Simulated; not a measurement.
# Screening in NaNbO3 (R-3), part 2 of 2

Aim: the electronic dielectric constant of NaNbO3 (R-3) by perturbation theory, a sum over states and the RPA step of G0W0.

Linear response on LDA, plane waves, PAW. Known limits of the many-body steps: not at the basis limit; no spin-orbit coupling.

So far. Step 2 (Response to a homogeneous field): One over ε∞ averages 0.26, near the quarter of exact exchange in PBE0. Step 3 (Independent-particle spectrum): The sum gives ε∞ = 5.03 and 3.99 without local fields.

**4. RPA screening from the G0W0 run**

Now the one-shot GW correction: screening in the RPA, then the self-energy of the levels asked for.

This step: G0W0 on LDA, plane waves, PAW.

Input file input.yaml:

```yaml
crystal:
  lattice:
    - [2.6675, 1.5400818431, 5.2036666667]
    - [-2.6675, 1.5400818431, 5.2036666667]
    - [0.0, -3.0801636861, 5.2036666667]
  atoms:
    - { symbol: Na, position: [0.3582440726, 0.3582440726, 0.3582440726] }
    - { symbol: Na, position: [0.6417559274, 0.6417559274, 0.6417559274] }
    - { symbol: Nb, position: [0.149572231, 0.149572231, 0.149572231] }
    - { symbol: Nb, position: [0.850427769, 0.850427769, 0.850427769] }
    - { symbol: O, position: [0.5598637174, 0.9713129731, 0.1832226027] }
    - { symbol: O, position: [0.1832226027, 0.5598637174, 0.9713129731] }
    - { symbol: O, position: [0.9713129731, 0.1832226027, 0.5598637174] }
    - { symbol: O, position: [0.4401362826, 0.0286870269, 0.8167773973] }
    - { symbol: O, position: [0.8167773973, 0.4401362826, 0.0286870269] }
    - { symbol: O, position: [0.0286870269, 0.8167773973, 0.4401362826] }
kpoints:
  mp_grid: { grid: [4, 4, 4] }
hamiltonian:
  xc: lda
scf:
  occupations: { method: fixed }
gw:
  n_empty_bands: 703
  ecut_chi: 180.0
  qp_bands: [v3, c3]
  qp_kpoints: band_edges
  screening: { model: contour_deformation }
```

Launch:

```
dft run input.yaml --threads 3 --pin off --max-ram 92160MiB --backend cuda --events-out ev --progress --plain --runs-dir out --devices 1 --max-vram 13GiB
```

Numbers of over 12 decimals in the logs are rounded to 6 here.

The program printed:

```text
GPUs: using 1 of 1 available (devices: 1).
[...]
GPU FFT provider: cuFFT
GPU libraries: cuBLAS 13.8.2, cuFFT 12.4.0, cuSOLVER 12.3.4
Crystal: 10 atoms, lattice volume = 128.265 Å³
Basis set: ecut = 420 eV, 2489 PW (Γ)
Bands: 50, of which v1, the nominal top of the filled ones, is band 40 counted from 1 (39 counted from 0)
Symmetry: 6 space group operations
[...]
k-points: 14 of 64
[...]
1    39      5.3976   -25.7219     4.2052   -20.8107  0.7378     4.6834     4.6916  root
[...]
13    40      5.4153   -25.9956     4.2109   -21.0775  0.7399     4.7001     4.7081  root
    13    41      9.9622   -13.2855    -5.3899   -20.0063  0.7737    11.3203    11.2931  root
    13    42     10.4435   -13.8498    -5.2508   -20.4197  0.7630    11.7920    11.7626  root
    13    43     10.5495   -14.6979    -5.1305   -21.1953  0.7606    11.9468    11.9165  root
[key lines of the parts left out:]
SCF converged after 7 iterations
Free energy (F): -15160.417861 eV
Fermi energy:    5.516099 eV
```

Run time: 54 s. Hardware: 1 × NVIDIA H100 80GB HBM3 (shared by 6 runs) with 3 threads of AMD EPYC 7R13 (Zen 3), shared host; peak memory 2.5 GiB; 1.7 min of CPU time.

Numbers from this step:

```
bands summed                                 : 743
RPA ε∞ on this mesh (eigenvalues)            : 2.832, 4.402, 4.402
plane waves in the screening matrix          : 713
G0W0 gap on the mesh                         : 6.145 eV
k of the valence top                         : 0, -0.5, -0.5
k of the conduction bottom                   : 0, -0.5, -0.5
starting gap on the mesh                     : 4.129 eV
least direct G0W0 gap on the computed points : 6.145 eV
```

The gap on the mesh goes from 4.13 eV to 6.15 eV, a correction of +2.02 eV. Between the two edge states, bare exchange in place of the xc potential would open the gap by 11.25 eV, and correlation takes back 9.24 eV.

Mean over the mesh in bins of 0.25 1/Å. The static inverse dielectric function, diagonal by length of q+G:

length of q+G (Å⁻¹), static inverse dielectric function, diagonal and a bar from the least value:
```
     0.34      0.287 
     0.54      0.316 #
     0.77      0.356 ###
     1.00      0.413 #####
     1.27      0.486 #########
     1.52      0.555 ############
     1.77      0.613 ##############
     2.01      0.665 ################
     2.25      0.710 ##################
     2.50      0.749 ####################
     2.75      0.784 ######################
     3.00      0.813 #######################
     3.25      0.836 ########################
     3.51      0.857 #########################
     3.75      0.873 ##########################
     4.00      0.888 ##########################
     4.25      0.901 ###########################
     4.50      0.913 ###########################
     4.75      0.923 ############################
     5.00      0.933 ############################
     5.25      0.941 ############################
     5.50      0.949 #############################
     5.75      0.956 #############################
     6.00      0.962 #############################
     6.25      0.967 ##############################
     6.51      0.972 ##############################
     6.76      0.977 ##############################
```

**5. The values together**

Times are wall times on 1 × NVIDIA H100 80GB HBM3 (shared by 6 runs) with 3 threads of AMD EPYC 7R13 (Zen 3), shared host, good to a factor of about two.

```
                                          method   mesh  ε∞, low  middle  high  mean  time
perturbation theory (local fields and xc kernel)  6×6×6     2.94    4.54  4.54  4.01  44 s
               sum over states (no local fields)  6×6×6     3.99    5.03  5.03  4.68  57 s
           RPA with local fields, on the GW mesh  4×4×4     2.83    4.40  4.40  3.88  54 s
```

**6. Summary of results**

| Item | Value |
| --- | --- |
| perturbation theory (local fields and xc kernel) | 2.94, 4.54, 4.54 |
| sum over states (no local fields) | 3.99, 5.03, 5.03 |
| RPA with local fields, on the GW mesh | 2.83, 4.40, 4.40 |

What this shows: Mean Born effective charge: Na1 1.23, Nb3 5.35, O5 -2.19 e. Distinct peaks of the ε₂ (xx=yy) stand at 4.7 and 8.8 eV; the one at 4.7 eV is strongest. The most distinct maxima of the loss function (xx=yy) lie at 14.6, 17.7 and 21.0 eV, the highest at 21 eV. The sum without local fields gives 4.68 in the mean against 4.01 by perturbation theory; local fields lower ε∞ and the xc kernel gives part of it back, though the sum also carries the error of its own mesh. The RPA values on the 4×4×4 mesh average 0.97 times those of perturbation theory (means 3.88 and 4.01, which can hide unlike anisotropies). Without the xc kernel RPA should lie a little lower, as the mean does. LDA usually puts the gap too low, which tends to raise ε∞. Ions are clamped, so the lattice part of the static constant is not in these numbers.

[Paths, hosts, dates, memory and timing lines, banners, echoed tables and standing remarks are left out of the program output.]

[Logs are printed without paths, hosts, clocks, repeated set-up lines and the standing remarks that a program may print on its own settings, such as how far it seeks lower states.]

[Runs of the session that timed out or met a known fault of the program may be left out.]

[Cells called generated may have been cut or substituted from an entry of the Crystallography Open Database or the Materials Project.]

[Hosts, paths, dates, database ids (printed as entryN), source tags and the programs' standing remarks are cut or masked in the printed files.]
